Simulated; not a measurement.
# Cost against accuracy in the optics of CdHOF (model structure)

Aim: to see which settings the spectrum of CdHOF (model structure) depends on, and what each costs. The cell was made here by substitution or stacking, whether or not such a phase is known.

Main program and level: unnamed code; DFT, PBE, plane-wave PAW, default files, scalar-relativistic, independent-particle optical response without local fields.

## 1. The starting structure

The cell holds 4 atoms: 1 Cd, 1 F, 1 O and 1 H. Its edges and angles: a = 3.232 Å, b = 3.232 Å, c = 29.876 Å, α = 90.0°, β = 90.0°, γ = 60.0°. All Cl replaced by F in a single layer of CdHClO. Vacuum lies along c. The height across the vacuum is the one that the program set for its solve, not the one typed.

## 2. Relaxation

The structure was built or cut out here, so it is relaxed before any spectrum is computed.

This step: DFT, PBE, plane-wave PAW, default files, scalar-relativistic, relaxation.

The input, input.yaml:

```yaml
crystal:
  lattice:
    - [3.2320758, 0.0, 0.0]
    - [1.6160379, 2.79905975, 0.0]
    - [0.0, 0.0, 19.44460935]
  atoms:
    - { symbol: Cd, position: [0.0, 0.0, 0.49826459] }
    - { symbol: F, position: [0.33333333, 0.33333333, 0.42188363] }
    - { symbol: O, position: [0.66666667, 0.66666667, 0.5359841] }
    - { symbol: H, position: [0.66666667, 0.66666667, 0.57811637] }
  periodic: [true, true, false]
kpoints:
  mp_grid: { grid: [9, 9, 1] }
scf:
  occupations: { method: fermi_dirac, width: 0.05 }
hamiltonian:
  xc: pbe
  pseudopotentials: { kind: paw }
output:
  forces: true
  stress: true
relax:
  f_tol: 0.02
  max_steps: 50
  cell: {}
```

On the command line:

```
$ dft run input.yaml --threads 4 --pin off --max-ram 8192MiB --backend cpu --events-out ev --progress --plain --runs-dir out
```

Numbers of over 12 decimals in the logs are rounded to 6 here.

Log:

```text
[...]
cell:  # Å, volume = 329.1051 Å³
    - [3.566502, 1.2376253672510394e-17, 0]
    - [1.783251, 3.088681, 0]
    - [0, 0, 29.875769]
  atoms:
    - { symbol: Cd, position: [-6.576442051708941e-18, 2.949029909160572e-17, 0.313379] }
    - { symbol: F, position: [0.333333, 0.333333, 0.279442] }
    - { symbol: O, position: [0.666667, 0.666667, 0.349385] }
    - { symbol: H, position: [0.666667, 0.666667, 0.381783] }
[key lines of the parts left out:]
SCF converged after 7 iterations
Free energy (F): -9646.550000 eV
Fermi energy:    -5.010193 eV
P = ½ c Tr σ = -0.0153 N/m
```

Elapsed: 19 s, on 4 threads of Arm Neoverse V2, shared host; peak memory 0.56 GiB.

With the open boundary the program solves in a cell lengthened to 29.9 Å along the normal; volumes below are of that cell.

Step by step:

```tsv
step	energy less that of the first step (eV)	largest force component (eV/Å)	volume (Å³)
1	0.0000	12.6103	270.28
2	-2.0646	2.7341	280.52
3	-2.5857	0.5518	298.61
4	-2.6350	0.2713	311.89
5	-2.6329	0.5070	316.53
6	-2.6364	0.0520	315.79
7	-2.6363	0.0016	315.93
8*	-2.7177	0.0143	315.93
9	-2.7270	0.0457	323.94
10	-2.7258	0.0182	328.47
11*	-2.7352	0.0188	328.47
12	-2.7349	0.0106	329.11
13*	-2.7352	0.0105	329.11
```

Relaxation steps marked * repeat the geometry before them on a plane-wave basis chosen anew for their cell, so energy and pressure can jump there.

The run keeps the 6 symmetry operations that it works with, so distortions that break them were not tested.

```tsv
cell as run	before	after	change
a (Å)	3.232	3.567	+10.3 %
b (Å)	3.232	3.567	+10.3 %
```

The atoms that moved most (Å, along periodic axes as changes of fractional coordinates times the final cell, across vacuum about the mean position):

```tsv
atom	dx	dy	dz	length
Cd1	0.000	0.000	-0.326	0.326
H4	0.000	0.000	0.165	0.165
F2	0.000	0.000	0.145	0.145
O3	0.000	0.000	0.016	0.016
```

The relaxation ends with a largest force component of 0.010 eV/Å.

## 3. Spectrum

With the density converged, the vertical transitions are summed over the zone.

This step: DFT, PBE, plane-wave PAW, default files, scalar-relativistic, independent-particle optical response without local fields.

The input, input.yaml:

```yaml
crystal:
  lattice:
    - [3.5665019487, 0.0, 0.0]
    - [1.7832509744, 3.0886812902, 0.0]
    - [0.0, 0.0, 29.875769194]
  atoms:
    - { symbol: Cd, position: [0.0, 0.0, 0.3133789582] }
    - { symbol: F, position: [0.3333333333, 0.3333333333, 0.2794421278] }
    - { symbol: O, position: [0.6666666667, 0.6666666667, 0.3493847546] }
    - { symbol: H, position: [0.6666666667, 0.6666666667, 0.3817825341] }
  periodic: [true, true, false]
kpoints:
  mp_grid: { grid: [9, 9, 1] }
scf:
  occupations: { method: fixed }
hamiltonian:
  xc: pbe
  pseudopotentials: { kind: paw }
output:
  optics:
    e_range: [0, 15]
    de: 0.05
    sigma: 0.1
    nscf_kmesh: { grid: [15, 15, 1] }
    bands: { spectra_wanted_up_to: 15 }
```

Log:

```text
[...]
Crystal: 4 atoms, lattice volume = 329.105 Å³
Basis set: ecut = 420 eV, 6321 PW (Γ)
Bands: 21, of which v1, the nominal top of the filled ones, is band 17 counted from 1 (16 counted from 0)
[...]
k-points: 12 of 81 (time reversal used)
[...]
SCF 1 converged in 11 iterations: F = -9646.550094 eV  dr2 = 6.05e-13
[...]
SCF converged after 11 iterations
Free energy (F): -9646.550094 eV
[...]
Fermi energy:    -6.440987 eV
[...]
(head of the table of spectra)
# eps_inf(xx yy zz) = 1.342254 1.342254 1.273571
# eps_inf_bands = all
# eps_inf_summed_bands(xx yy zz) = 1.294615 1.294615 1.230777
# eps_inf_completed(xx yy zz) = 1.342254 1.342254 1.273571
# k_sum = mesh_cells
# eps2_relative_error = 0.0009
# eps_inf_relative_error = 0.0055
# f_sum_n_eff(xx yy zz) = 8.585429 8.585429 9.738789 of n_electrons = 34.000000
# f_sum_n_eff_momentum_only(xx yy zz) = 6.869548 6.869548 7.885027
# n_bands = 65
# n_bands_set_by = photon_energy
# valid_up_to_ev = 20.874725
# evaluated_top_ev = 122.900000
# all_electron_strengths = true
# band_completion = completed
# lanczos_steps = 8
# wanted_up_to_ev = 15.000000
# change_inside_cells = 0.0004 (estimated)
```

It took 41 s on 4 threads; peak memory 1.2 GiB; 2.6 min of CPU time.

Read-outs, printed or worked out from the files:

```
static polarisability along x                         : 0.8137 Å
onset (0.5 % absorbance, or the direct gap if higher) : 2.788 eV
strongest absorbance peak                             : 13.87 eV
peak absorbance                                       : 6.828 %
least direct gap on the mesh                          : 2.752 eV
bands summed                                          : 65
spectra valid up to                                   : 20.87 eV
program's estimate of the k-sum error in Im epsilon   : 0.09 %
electrons in the f-sum                                : 8.585
```

The absorbance of the free sheet, E ∥ x or y has structure finer than the step of the table below, so its rows give means over 0.5 eV, whole bins alone (the curve runs from 0 to 15 eV). Peaks (eV: height): 9.10: 5.31, 10.60: 5.24, 11.35: 5.20, 12.10: 5.32, 13.00: 4.92, 13.85: 6.79.

The absorbance of the free sheet, E ∥ x or y by photon energy; means over each step:

```tsv
photon energy (eV)	absorbance of the free sheet, E ∥ x or y (%)
2.0	0
2.5	0.0408
3.0	0.657
3.5	0.647
4.0	0.859
4.5	1.92
5.0	1.68
5.5	1.55
6.0	2.37
6.5	2.63
7.0	2.79
7.5	2.91
8.0	3.22
8.5	4.52
9.0	4.91
9.5	3.61
10.0	3.09
10.5	4.71
11.0	4.08
11.5	4.38
12.0	4.34
12.5	3.88
13.0	4.35
13.5	4.03
14.0	5.93
14.5	4.79
```

## 4. Spin-orbit coupling

Does spin-orbit coupling matter here? It needs spinor wave functions, so it costs several times more.

This step: DFT, PBE, plane-wave PAW, default files, with spin-orbit coupling, independent-particle optical response without local fields.

input.yaml: that of step 3 with these lines changed.

```diff
@@ -17,3 +17,6 @@
   xc: pbe
-  pseudopotentials: { kind: paw }
+  pseudopotentials: { kind: paw_fr }
+magnetization:
+  noncollinear: true
+  spin_orbit: true
 output:
```

Log:

```text
[...]
Crystal: 4 atoms, lattice volume = 329.105 Å³
Basis set: ecut = 420 eV, 6321 PW (Γ)
Bands: 42, of which v1, the nominal top of the filled ones, is band 34 counted from 1 (33 counted from 0)
[...]
k-points: 12 of 81 (time reversal used)
[...]
SCF 1 converged in 13 iterations: F = -9649.235713 eV  dr2 = 1.25e-12
[...]
SCF converged after 13 iterations
Magnetization: |M| = 0.0000 μB,  M = (+0.0000, +0.0000, +0.0000) μB
[...]
Free energy (F): -9649.235713 eV
[...]
Fermi energy:    -6.418054 eV
[...]
(head of the table of spectra)
# eps_inf(xx yy zz) = 1.342637 1.342637 1.273811
# eps_inf_bands = all
# eps_inf_summed_bands(xx yy zz) = 1.294122 1.294122 1.230307
# eps_inf_completed(xx yy zz) = 1.342637 1.342637 1.273811
# k_sum = mesh_cells
# eps2_relative_error = 0.0008
# eps_inf_relative_error = 0.0056
# f_sum_n_eff(xx yy zz) = 8.458605 8.458605 9.629362 of n_electrons = 34.000000
# f_sum_n_eff_momentum_only(xx yy zz) = 6.778824 6.778824 7.816975
# n_bands = 128
# n_bands_set_by = photon_energy
# valid_up_to_ev = 20.673977
# evaluated_top_ev = 122.900000
# all_electron_strengths = true
# band_completion = completed
# lanczos_steps = 8
# wanted_up_to_ev = 15.000000
# change_inside_cells = 0.0005 (estimated)
```

Elapsed: 5.1 min, on 4 threads; peak memory 2.8 GiB; 20 min of CPU time.

This step gave:

| Quantity | Value |
| --- | --- |
| static polarisability along x | 0.8146 Å |
| onset (0.5 % absorbance, or the direct gap if higher) | 2.786 eV |
| strongest absorbance peak | 13.89 eV |
| peak absorbance | 7.616 % |
| least direct gap on the mesh | 2.729 eV |
| bands summed | 128 |
| spectra valid up to | 20.67 eV |
| program's estimate of the k-sum error in Im epsilon | 0.08 % |
| electrons in the f-sum | 8.459 |

The absorbance of the free sheet has structure finer than the step of the table below, so its rows give means over 0.5 eV, whole bins alone (the curve runs from 0 to 15 eV). Peaks (eV: height): base run 9.10: 5.31, 10.60: 5.24, 11.35: 5.20, 12.10: 5.32, 13.00: 4.92, 13.85: 6.79; spin-orbit coupling 9.10: 5.32, 10.55: 5.17, 11.35: 5.14, 12.10: 5.35, 13.00: 4.91, 13.90: 7.60.

The runs together. Table of absorbance of the free sheet by photon energy; means over each step:

```tsv
photon energy (eV)	base run (%)	spin-orbit coupling (%)
2.0	0	0
2.5	0.0408	0.0444
3.0	0.657	0.655
3.5	0.647	0.645
4.0	0.859	0.860
4.5	1.92	1.92
5.0	1.68	1.69
5.5	1.55	1.55
6.0	2.37	2.38
6.5	2.63	2.64
7.0	2.79	2.80
7.5	2.91	2.91
8.0	3.22	3.23
8.5	4.52	4.54
9.0	4.91	4.92
9.5	3.61	3.60
10.0	3.09	3.11
10.5	4.71	4.71
11.0	4.08	4.05
11.5	4.38	4.35
12.0	4.34	4.42
12.5	3.88	3.85
13.0	4.35	4.40
13.5	4.03	3.88
14.0	5.93	6.06
14.5	4.79	4.79
```

The static polarisability hardly moves (0.8137 to 0.8146 Å), the least direct gap goes from 2.75 to 2.73 eV, the onset stays at 2.79 eV and the strongest peak stays at 13.9 eV, at 7.5 times the base run's time.

## 5. Settings drawn wide

A setting or two is moved away from the usual value to see whether the spectrum cares.

This step: DFT, PBE, plane-wave PAW, default files, scalar-relativistic, independent-particle optical response without local fields.

input.yaml: that of step 4 with these lines changed.

```diff
@@ -17,6 +17,3 @@
   xc: pbe
-  pseudopotentials: { kind: paw_fr }
-magnetization:
-  noncollinear: true
-  spin_orbit: true
+  pseudopotentials: { kind: paw }
 output:
@@ -28 +25,3 @@
     bands: { spectra_wanted_up_to: 15 }
+basis:
+  ecutrho_ratio: 12
```

Log:

```text
[...]
Crystal: 4 atoms, lattice volume = 329.105 Å³
Basis set: ecut = 420 eV, 6321 PW (Γ)
Bands: 21, of which v1, the nominal top of the filled ones, is band 17 counted from 1 (16 counted from 0)
[...]
k-points: 12 of 81 (time reversal used)
[...]
SCF 1 converged in 10 iterations: F = -9646.550109 eV  dr2 = 8.86e-12
[...]
SCF converged after 10 iterations
Free energy (F): -9646.550109 eV
[...]
Fermi energy:    -6.441090 eV
[...]
(head of the table of spectra)
# eps_inf(xx yy zz) = 1.342286 1.342286 1.273589
# eps_inf_bands = all
# eps_inf_summed_bands(xx yy zz) = 1.294904 1.294904 1.231001
# eps_inf_completed(xx yy zz) = 1.342286 1.342286 1.273589
# k_sum = mesh_cells
# eps2_relative_error = 0.0009
# eps_inf_relative_error = 0.0054
# f_sum_n_eff(xx yy zz) = 8.629475 8.629475 9.774360 of n_electrons = 34.000000
# f_sum_n_eff_momentum_only(xx yy zz) = 6.901470 6.901470 7.906970
# n_bands = 65
# n_bands_set_by = photon_energy
# valid_up_to_ev = 20.928650
# evaluated_top_ev = 122.900000
# all_electron_strengths = true
# band_completion = completed
# lanczos_steps = 8
# wanted_up_to_ev = 15.000000
# change_inside_cells = 0.0004 (estimated)
```

The job ended after 42 s (4 threads; peak memory 1.4 GiB; 2.7 min of CPU time).

Read-outs, printed or worked out from the files:

```
static polarisability along x                         : 0.8138 Å
onset (0.5 % absorbance, or the direct gap if higher) : 2.787 eV
strongest absorbance peak                             : 13.87 eV
peak absorbance                                       : 6.897 %
least direct gap on the mesh                          : 2.752 eV
bands summed                                          : 65
spectra valid up to                                   : 20.93 eV
program's estimate of the k-sum error in Im epsilon   : 0.09 %
electrons in the f-sum                                : 8.629
```

The absorbance of the free sheet has structure finer than the step of the table below, so its rows give means over 0.5 eV, whole bins alone (the curve runs from 0 to 15 eV). Peaks (eV: height): base run 9.10: 5.31, 10.60: 5.24, 11.35: 5.20, 12.10: 5.32, 13.00: 4.92, 13.85: 6.79; settings drawn wide 9.10: 5.35, 10.60: 5.35, 11.40: 5.22, 12.10: 5.30, 13.05: 4.88, 13.85: 6.85.

The runs together. Absorbance of the free sheet against photon energy; means over each step:

```tsv
photon energy (eV)	base run (%)	settings drawn wide (%)
2.0	0	0
2.5	0.0408	0.0411
3.0	0.657	0.657
3.5	0.647	0.647
4.0	0.859	0.860
4.5	1.92	1.92
5.0	1.68	1.68
5.5	1.55	1.55
6.0	2.37	2.37
6.5	2.63	2.65
7.0	2.79	2.78
7.5	2.91	2.91
8.0	3.22	3.21
8.5	4.52	4.52
9.0	4.91	4.92
9.5	3.61	3.61
10.0	3.09	3.08
10.5	4.71	4.72
11.0	4.08	4.07
11.5	4.38	4.39
12.0	4.34	4.33
12.5	3.88	3.89
13.0	4.35	4.35
13.5	4.03	4.01
14.0	5.93	5.95
14.5	4.79	4.76
```

The static polarisability stays at 0.814 Å, the least direct gap stays at 2.75 eV, the onset stays at 2.79 eV and the strongest peak stays at 13.9 eV, at about the same cost.

(Part 1 of 2 ends here.)

[Logs are printed without paths, hosts, clocks, repeated set-up lines and the standing remarks that a program may print on its own settings, such as how far it seeks lower states.]

[Hosts, paths, dates, database ids (printed as entryN), source tags and the programs' standing remarks are cut or masked in the printed files.]
